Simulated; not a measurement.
# Preparing AlN (P6_3mc) as a host crystal, part 3 of 3

Before any defect goes in: AlN (P6_3mc) at rest, and how it screens a charge.

Plane-wave PAW DFT, PBEsol; relaxation of the host's cell and atoms (the session's first sound run).

So far. Step 3 (Dielectric tensors of the host): The principal values of the electronic dielectric tensor are 4.50, 4.50 and 4.73. The principal values of the static dielectric tensor are 8.21, 8.21 and 9.77.

## 5. Defect free supercell relaxed from displaced atoms

This step: plane-wave PAW DFT, PBEsol; relaxation of the defect-free supercell from random displacements, a test of the host's stability.

Input file pristine.rattled/input.yaml:

```yaml
crystal:
  lattice:
    - [9.3414478983, 0.0, 0.0]
    - [-4.6707239492, 8.0899311881, 0.0]
    - [0.0, 0.0, 9.9670572]
  atoms:
    - { symbol: Al, position: [0.2222222222, 0.1111111111, 0.24849975] }
    - { symbol: Al, position: [0.1111111111, 0.2222222222, 0.49849975] }
    - { symbol: "N", position: [0.1111111111, 0.2222222222, 0.18950025] }
    - { symbol: "N", position: [0.2222222222, 0.1111111111, 0.43950025] }
    - { symbol: Al, position: [0.2222222222, 0.1111111111, 0.74849975] }
    - { symbol: Al, position: [0.1111111111, 0.2222222222, 0.99849975] }
    - { symbol: "N", position: [0.1111111111, 0.2222222222, 0.68950025] }
    - { symbol: "N", position: [0.2222222222, 0.1111111111, 0.93950025] }
    - { symbol: Al, position: [0.2222222222, 0.4444444444, 0.24849975] }
    - { symbol: Al, position: [0.1111111111, 0.5555555556, 0.49849975] }
    - { symbol: "N", position: [0.1111111111, 0.5555555556, 0.18950025] }
    - { symbol: "N", position: [0.2222222222, 0.4444444444, 0.43950025] }
    - { symbol: Al, position: [0.2222222222, 0.4444444444, 0.74849975] }
    - { symbol: Al, position: [0.1111111111, 0.5555555556, 0.99849975] }
    - { symbol: "N", position: [0.1111111111, 0.5555555556, 0.68950025] }
    - { symbol: "N", position: [0.2222222222, 0.4444444444, 0.93950025] }
    - { symbol: Al, position: [0.2222222222, 0.7777777778, 0.24849975] }
    - { symbol: Al, position: [0.1111111111, 0.8888888889, 0.49849975] }
    - { symbol: "N", position: [0.1111111111, 0.8888888889, 0.18950025] }
    - { symbol: "N", position: [0.2222222222, 0.7777777778, 0.43950025] }
    - { symbol: Al, position: [0.2222222222, 0.7777777778, 0.74849975] }
    - { symbol: Al, position: [0.1111111111, 0.8888888889, 0.99849975] }
    - { symbol: "N", position: [0.1111111111, 0.8888888889, 0.68950025] }
    - { symbol: "N", position: [0.2222222222, 0.7777777778, 0.93950025] }
    - { symbol: Al, position: [0.5555555556, 0.1111111111, 0.24849975] }
    - { symbol: Al, position: [0.4444444444, 0.2222222222, 0.49849975] }
    - { symbol: "N", position: [0.4444444444, 0.2222222222, 0.18950025] }
    - { symbol: "N", position: [0.5555555556, 0.1111111111, 0.43950025] }
    - { symbol: Al, position: [0.5555555556, 0.1111111111, 0.74849975] }
    - { symbol: Al, position: [0.4444444444, 0.2222222222, 0.99849975] }
    - { symbol: "N", position: [0.4444444444, 0.2222222222, 0.68950025] }
    - { symbol: "N", position: [0.5555555556, 0.1111111111, 0.93950025] }
    - { symbol: Al, position: [0.5555555556, 0.4444444444, 0.24849975] }
    - { symbol: Al, position: [0.4444444444, 0.5555555556, 0.49849975] }
    - { symbol: "N", position: [0.4444444444, 0.5555555556, 0.18950025] }
    - { symbol: "N", position: [0.5555555556, 0.4444444444, 0.43950025] }
    - { symbol: Al, position: [0.5555555556, 0.4444444444, 0.74849975] }
    - { symbol: Al, position: [0.4444444444, 0.5555555556, 0.99849975] }
    - { symbol: "N", position: [0.4444444444, 0.5555555556, 0.68950025] }
    - { symbol: "N", position: [0.5555555556, 0.4444444444, 0.93950025] }
    - { symbol: Al, position: [0.5555555556, 0.7777777778, 0.24849975] }
    - { symbol: Al, position: [0.4444444444, 0.8888888889, 0.49849975] }
    - { symbol: "N", position: [0.4444444444, 0.8888888889, 0.18950025] }
    - { symbol: "N", position: [0.5555555556, 0.7777777778, 0.43950025] }
    - { symbol: Al, position: [0.5555555556, 0.7777777778, 0.74849975] }
    - { symbol: Al, position: [0.4444444444, 0.8888888889, 0.99849975] }
    - { symbol: "N", position: [0.4444444444, 0.8888888889, 0.68950025] }
    - { symbol: "N", position: [0.5555555556, 0.7777777778, 0.93950025] }
    - { symbol: Al, position: [0.8888888889, 0.1111111111, 0.24849975] }
    - { symbol: Al, position: [0.7777777778, 0.2222222222, 0.49849975] }
    - { symbol: "N", position: [0.7777777778, 0.2222222222, 0.18950025] }
    - { symbol: "N", position: [0.8888888889, 0.1111111111, 0.43950025] }
    - { symbol: Al, position: [0.8888888889, 0.1111111111, 0.74849975] }
    - { symbol: Al, position: [0.7777777778, 0.2222222222, 0.99849975] }
    - { symbol: "N", position: [0.7777777778, 0.2222222222, 0.68950025] }
    - { symbol: "N", position: [0.8888888889, 0.1111111111, 0.93950025] }
    - { symbol: Al, position: [0.8888888889, 0.4444444444, 0.24849975] }
    - { symbol: Al, position: [0.7777777778, 0.5555555556, 0.49849975] }
    - { symbol: "N", position: [0.7777777778, 0.5555555556, 0.18950025] }
    - { symbol: "N", position: [0.8888888889, 0.4444444444, 0.43950025] }
    - { symbol: Al, position: [0.8888888889, 0.4444444444, 0.74849975] }
    - { symbol: Al, position: [0.7777777778, 0.5555555556, 0.99849975] }
    - { symbol: "N", position: [0.7777777778, 0.5555555556, 0.68950025] }
    - { symbol: "N", position: [0.8888888889, 0.4444444444, 0.93950025] }
    - { symbol: Al, position: [0.8888888889, 0.7777777778, 0.24849975] }
    - { symbol: Al, position: [0.7777777778, 0.8888888889, 0.49849975] }
    - { symbol: "N", position: [0.7777777778, 0.8888888889, 0.18950025] }
    - { symbol: "N", position: [0.8888888889, 0.7777777778, 0.43950025] }
    - { symbol: Al, position: [0.8888888889, 0.7777777778, 0.74849975] }
    - { symbol: Al, position: [0.7777777778, 0.8888888889, 0.99849975] }
    - { symbol: "N", position: [0.7777777778, 0.8888888889, 0.68950025] }
    - { symbol: "N", position: [0.8888888889, 0.7777777778, 0.93950025] }
basis:
  ecutwfc: 420
  xc_grid: 2
hamiltonian:
  xc: pbesol
kpoints:
  mp_grid: { grid: [1, 1, 1] }
scf:
  occupations: { method: fermi_dirac, width: 0.01 }
  max_iter: 80
output:
  forces: true
relax:
  f_tol: 0.01
  max_steps: 120
  random_displacement: { amplitude: 0.08, seed: 8547 }
checkpoint:
  write: "../pristine.rattled.run"
  compress: false
  write_wavefunctions: false
  write_every: 100000
```

Launch:

```sh
dft run input.yaml --threads 4 --pin off --max-ram 7536MiB --backend cpu --events-out ev --progress --plain --runs-dir out
```

Numbers of over 12 decimals in the logs are rounded to 6 here.

The program printed:

```text
[...]
Crystal: 72 atoms, lattice volume = 753.227 Å³
Basis set: ecut = 420 eV, 14757 PW (Γ), exchange–correlation on 128×128×144 points (8 copies of the dense FFT grid, shifted against one another)
Bands: 216, of which v1, the nominal top of the filled ones, is band 144 counted from 1 (143 counted from 0)
Symmetry: 1 space group operations
k-points: 1
[...]
SCF iter   1: F=—  HF=-32605.954142 eV  |F-HF|=—  |Δ(HF+E_count)|=         —  Δρ=7.17e-3  dr2=3.65e-1  ethr=1.77e-3  ⟨swp⟩=6.0  Hψ=977  notcnv=0  defer=26
[...]
SCF iter   6: F=-32605.843028 eV  HF=-32605.843029 eV  |F-HF|=6.41e-7  |Δ(HF+E_count)|=   3.86e-6  Δρ=1.37e-5  dr2=1.53e-6  ethr=8.68e-10  ⟨swp⟩=2.0  Hψ=619  notcnv=0
SCF 1 converged in 6 iterations: F = -32605.843028 eV  dr2 = 1.53e-6
[...]
relax step   1: F+E_penalty+E_count = -32605.84302835 eV  Δ(F+E_penalty+E_count) = +0.000e0 eV  max|allowed force component| = 2.985e0 eV/Å  Δτ_max = 0.0000 Å  (6 SCF iters, dr2 threshold 2.50e-6 eV, accepted)
[... the SCF cycles and remarks between the steps are left out from here to the last step ...]
relax step   2: F+E_penalty+E_count = -32609.48670114 eV  Δ(F+E_penalty+E_count) = -3.644e0 eV  max|allowed force component| = 1.891e0 eV/Å  Δτ_max = 0.0837 Å  (6 SCF iters, dr2 threshold 1.00e-4 eV, accepted)
relax step   3: F+E_penalty+E_count = -32611.08358897 eV  Δ(F+E_penalty+E_count) = -1.597e0 eV  max|allowed force component| = 3.249e-2 eV/Å  Δτ_max = 0.0774 Å  (6 SCF iters, dr2 threshold 1.00e-4 eV, accepted)
relax step   4: F+E_penalty+E_count = -32611.08359246 eV  Δ(F+E_penalty+E_count) = -3.485e-6 eV  max|allowed force component| = 3.256e-2 eV/Å  Δτ_max = 0.0000 Å  (4 SCF iters, accepted)
SCF iter   1: F=—  HF=-32611.085456 eV  |F-HF|=—  |Δ(HF+E_count)|=         —  Δρ=1.41e-4  dr2=1.76e-4  ethr=1.07e-6  ⟨swp⟩=3.0  Hψ=398  notcnv=0  defer=67
[...]
SCF iter   5: F=-32611.083860 eV  HF=-32611.083860 eV  |F-HF|=9.42e-9  |Δ(HF+E_count)|=   1.66e-8  Δρ=1.42e-6  dr2=1.57e-8  ethr=3.47e-11  ⟨swp⟩=3.0  Hψ=508  notcnv=0
SCF 5 converged in 5 iterations: F = -32611.083860 eV  dr2 = 1.57e-8
relax step   5: F+E_penalty+E_count = -32611.08386043 eV  Δ(F+E_penalty+E_count) = -2.680e-4 eV  max|allowed force component| = 4.135e-4 eV/Å  Δτ_max = 0.0019 Å  (5 SCF iters, accepted)
SCF converged after 5 iterations
Free energy (F): -32611.083860 eV
[...]
Internal energy: -32611.083860 eV  (E = F + TS)
E sigma→0 (E₀):  -32611.083860 eV
Fermi energy:    9.142533 eV
[...]
--- Forces (eV/Å), atoms counted from 1 ---
  atom   1  Al     0.00017000    -0.00011230     0.00010914
  atom   2  Al     0.00001112    -0.00014766     0.00010396
  atom   3  N     -0.00012082    -0.00008795    -0.00023291
  atom   4  N     -0.00006923     0.00011916    -0.00010985
  atom   5  Al     0.00004636    -0.00003317     0.00002302
  atom   6  Al    -0.00000172     0.00025582     0.00027986
  atom   7  N      0.00005065    -0.00015878    -0.00028421
  atom   8  N      0.00004183     0.00006872    -0.00020674
  atom   9  Al    -0.00002079     0.00020359     0.00001400
  atom  10  Al     0.00005610     0.00009620    -0.00000391
  atom  11  N      0.00011120    -0.00011828     0.00012176
  atom  12  N     -0.00003143    -0.00014449    -0.00005203
  atom  13  Al    -0.00010830     0.00018913     0.00026704
  atom  14  Al    -0.00010067    -0.00017149     0.00001843
  atom  15  N      0.00008440     0.00009915     0.00000667
  atom  16  N     -0.00001231     0.00000781    -0.00017111
  atom  17  Al    -0.00015567     0.00005762    -0.00001527
  atom  18  Al    -0.00002219    -0.00004837     0.00006463
  atom  19  N     -0.00011828     0.00002121    -0.00008251
  atom  20  N     -0.00008398    -0.00013394    -0.00009047
  atom  21  Al     0.00010668    -0.00005429    -0.00001065
  atom  22  Al     0.00009919    -0.00009597    -0.00009906
  atom  23  N      0.00010064    -0.00006062     0.00003571
  atom  24  N     -0.00002790     0.00011655     0.00014143
  atom  25  Al     0.00001172     0.00021187    -0.00002410
  atom  26  Al     0.00011453    -0.00010452    -0.00002563
  atom  27  N     -0.00010369    -0.00002188    -0.00008429
  atom  28  N     -0.00000118     0.00008803     0.00004012
  atom  29  Al     0.00002131     0.00003728    -0.00004139
  atom  30  Al    -0.00013160     0.00005741     0.00025945
  atom  31  N     -0.00000099    -0.00009999    -0.00013874
  atom  32  N      0.00001603     0.00019651    -0.00011577
  atom  33  Al     0.00013406     0.00000474     0.00030647
  atom  34  Al     0.00005867     0.00018591     0.00027834
  atom  35  N     -0.00016825     0.00001513    -0.00017795
  atom  36  N     -0.00003859    -0.00003068    -0.00029425
  atom  37  Al    -0.00000024     0.00001683     0.00035804
  atom  38  Al     0.00000816     0.00011998    -0.00007564
  atom  39  N     -0.00011379     0.00004608    -0.00020074
  atom  40  N     -0.00001273    -0.00009335    -0.00004589
[...]
atom  61  Al    -0.00000978     0.00007743     0.00011641
  atom  62  Al     0.00007921    -0.00002715     0.00012037
  atom  63  N     -0.00001312    -0.00001805    -0.00010893
  atom  64  N      0.00003406     0.00004811     0.00002428
  atom  65  Al     0.00013289     0.00006437    -0.00001328
  atom  66  Al    -0.00001462     0.00000754     0.00024152
  atom  67  N     -0.00000537     0.00003005    -0.00017821
  atom  68  N      0.00007982     0.00005933    -0.00002844
  atom  69  Al    -0.00008452    -0.00009926     0.00011561
  atom  70  Al    -0.00006219    -0.00018905     0.00021921
  atom  71  N     -0.00004712    -0.00010578    -0.00014480
  atom  72  N      0.00004201     0.00010508    -0.00005661
  max |Σ_I F_I| component: 1.08e-4 eV/Å
--- Relaxed structure (5 steps of the walk, 5 accepted, 0 SCFs on fresh bases) ---
  F+E_penalty+E_count = -32611.08386043 eV   max|allowed force component| = 4.135e-4 eV/Å
  atoms:
    - { symbol: Al, position: [0.221862, 0.110325, 0.248462] }
    - { symbol: Al, position: [0.110751, 0.221437, 0.498462] }
    - { symbol: N, position: [0.110751, 0.221435, 0.190057] }
    - { symbol: N, position: [0.221862, 0.110325, 0.440057] }
    - { symbol: Al, position: [0.221861, 0.110325, 0.748463] }
    - { symbol: Al, position: [0.110748, 0.221432, 0.998461] }
    - { symbol: N, position: [0.110750, 0.221436, 0.690058] }
    - { symbol: N, position: [0.221860, 0.110322, 0.940058] }
    - { symbol: Al, position: [0.221861, 0.443656, 0.248462] }
    - { symbol: Al, position: [0.110751, 0.554769, 0.498463] }
    - { symbol: N, position: [0.110751, 0.554769, 0.190055] }
    - { symbol: N, position: [0.221862, 0.443659, 0.440056] }
    - { symbol: Al, position: [0.221862, 0.443657, 0.748462] }
    - { symbol: Al, position: [0.110751, 0.554769, 0.998461] }
    - { symbol: N, position: [0.110750, 0.554768, 0.690056] }
    - { symbol: N, position: [0.221861, 0.443655, 0.940057] }
    - { symbol: Al, position: [0.221862, 0.776989, 0.248464] }
    - { symbol: Al, position: [0.110751, 0.888104, 0.498461] }
    - { symbol: N, position: [0.110751, 0.888101, 0.190058] }
    - { symbol: N, position: [0.221863, 0.776992, 0.440058] }
    - { symbol: Al, position: [0.221861, 0.776992, 0.748462] }
    - { symbol: Al, position: [0.110750, 0.888101, 0.998465] }
    - { symbol: N, position: [0.110750, 0.888104, 0.690055] }
    - { symbol: N, position: [0.221861, 0.776990, 0.940055] }
    - { symbol: Al, position: [0.555193, 0.110321, 0.248463] }
    - { symbol: Al, position: [0.444084, 0.221436, 0.498463] }
    - { symbol: N, position: [0.444085, 0.221434, 0.190056] }
    - { symbol: N, position: [0.555194, 0.110324, 0.440057] }
    - { symbol: Al, position: [0.555195, 0.110324, 0.748463] }
    - { symbol: Al, position: [0.444084, 0.221433, 0.998460] }
    - { symbol: N, position: [0.444084, 0.221436, 0.690058] }
    - { symbol: N, position: [0.555194, 0.110320, 0.940057] }
    - { symbol: Al, position: [0.555196, 0.443656, 0.248461] }
    - { symbol: Al, position: [0.444084, 0.554768, 0.498460] }
    - { symbol: N, position: [0.444085, 0.554767, 0.190058] }
    - { symbol: N, position: [0.555197, 0.443658, 0.440058] }
    - { symbol: Al, position: [0.555196, 0.443658, 0.748460] }
    - { symbol: Al, position: [0.444083, 0.554765, 0.998464] }
    - { symbol: N, position: [0.444084, 0.554768, 0.690056] }
    - { symbol: N, position: [0.555195, 0.443656, 0.940055] }
    - { symbol: Al, position: [0.555195, 0.776989, 0.248462] }
    - { symbol: Al, position: [0.444084, 0.888101, 0.498463] }
    - { symbol: N, position: [0.444083, 0.888100, 0.190057] }
    - { symbol: N, position: [0.555194, 0.776991, 0.440056] }
    - { symbol: Al, position: [0.555193, 0.776989, 0.748464] }
    - { symbol: Al, position: [0.444083, 0.888099, 0.998463] }
    - { symbol: N, position: [0.444084, 0.888103, 0.690057] }
    - { symbol: N, position: [0.555193, 0.776987, 0.940057] }
    - { symbol: Al, position: [0.888528, 0.110324, 0.248463] }
    - { symbol: Al, position: [0.777418, 0.221439, 0.498461] }
    - { symbol: N, position: [0.777416, 0.221434, 0.190057] }
    - { symbol: N, position: [0.888528, 0.110325, 0.440058] }
    - { symbol: Al, position: [0.888527, 0.110325, 0.748460] }
    - { symbol: Al, position: [0.777416, 0.221434, 0.998462] }
    - { symbol: N, position: [0.777416, 0.221437, 0.690056] }
    - { symbol: N, position: [0.888526, 0.110323, 0.940057] }
    - { symbol: Al, position: [0.888530, 0.443657, 0.248460] }
    - { symbol: Al, position: [0.777420, 0.554771, 0.498462] }
    - { symbol: N, position: [0.777418, 0.554769, 0.190056] }
    - { symbol: N, position: [0.888530, 0.443660, 0.440055] }
    - { symbol: Al, position: [0.888528, 0.443658, 0.748462] }
    - { symbol: Al, position: [0.777417, 0.554768, 0.998461] }
    - { symbol: N, position: [0.777419, 0.554771, 0.690057] }
    - { symbol: N, position: [0.888528, 0.443656, 0.940056] }
    - { symbol: Al, position: [0.888527, 0.776990, 0.248462] }
    - { symbol: Al, position: [0.777416, 0.888103, 0.498462] }
    - { symbol: N, position: [0.777417, 0.888101, 0.190057] }
    - { symbol: N, position: [0.888528, 0.776992, 0.440056] }
    - { symbol: Al, position: [0.888530, 0.776993, 0.748462] }
    - { symbol: Al, position: [0.777417, 0.888102, 0.998461] }
    - { symbol: N, position: [0.777417, 0.888103, 0.690057] }
    - { symbol: N, position: [0.888528, 0.776990, 0.940056] }
```

Elapsed: 15 s, on 4 threads of Arm Neoverse V1, shared host; peak memory 0.81 GiB; 54 s of CPU time.

Relaxation path:

```tsv
step	energy less that of the first step (eV)	largest force component (eV/Å)
1	0.0000	2.9846
2	-3.6437	1.8909
3	-5.2406	0.0325
4	-5.2406	0.0326
5	-5.2408	0.0004
```

The relaxation ends 73 meV an atom lower than the displaced start, with a largest force component of 4.1e-4 eV/Å.

## 6. What came out

```yaml
primitive_cell_vectors_lengths: 3.114, 3.114, 4.984 Å
electronic_dielectric_constant: principal values (4.50, 4.50, 4.73)
static_dielectric_constant: principal values (8.21, 8.21, 9.77)
gap_on_the_k_mesh_of_the_response_run_pbesol: 4.09 eV
symmetric_supercell_less_the_displaced_and_relaxed_one: 0.008 eV
```

What this shows: Step 5: The energy fell by 5.241 eV from the randomly displaced start; the atoms end within 0.005 Å of the sites as typed, once the mean shift is taken out. The displaced cell ends within 0.01 eV of the symmetric one, so no lower structure shows in this supercell. The k-mesh can miss the band edges, so this gap is an upper bound at this level. All at zero temperature.

[Logs are printed without paths, hosts, clocks, repeated set-up lines and the standing remarks that a program may print on its own settings, such as how far it seeks lower states.]

[Hosts, paths, dates, database ids (printed as entryN), source tags and the programs' standing remarks are cut or masked in the printed files.]

[Runs of the host that timed out are not shown.]

[For some hosts the program warned that the k-mesh of the response run may be too coarse for force constants and the static dielectric constant; such warnings are not always shown.]
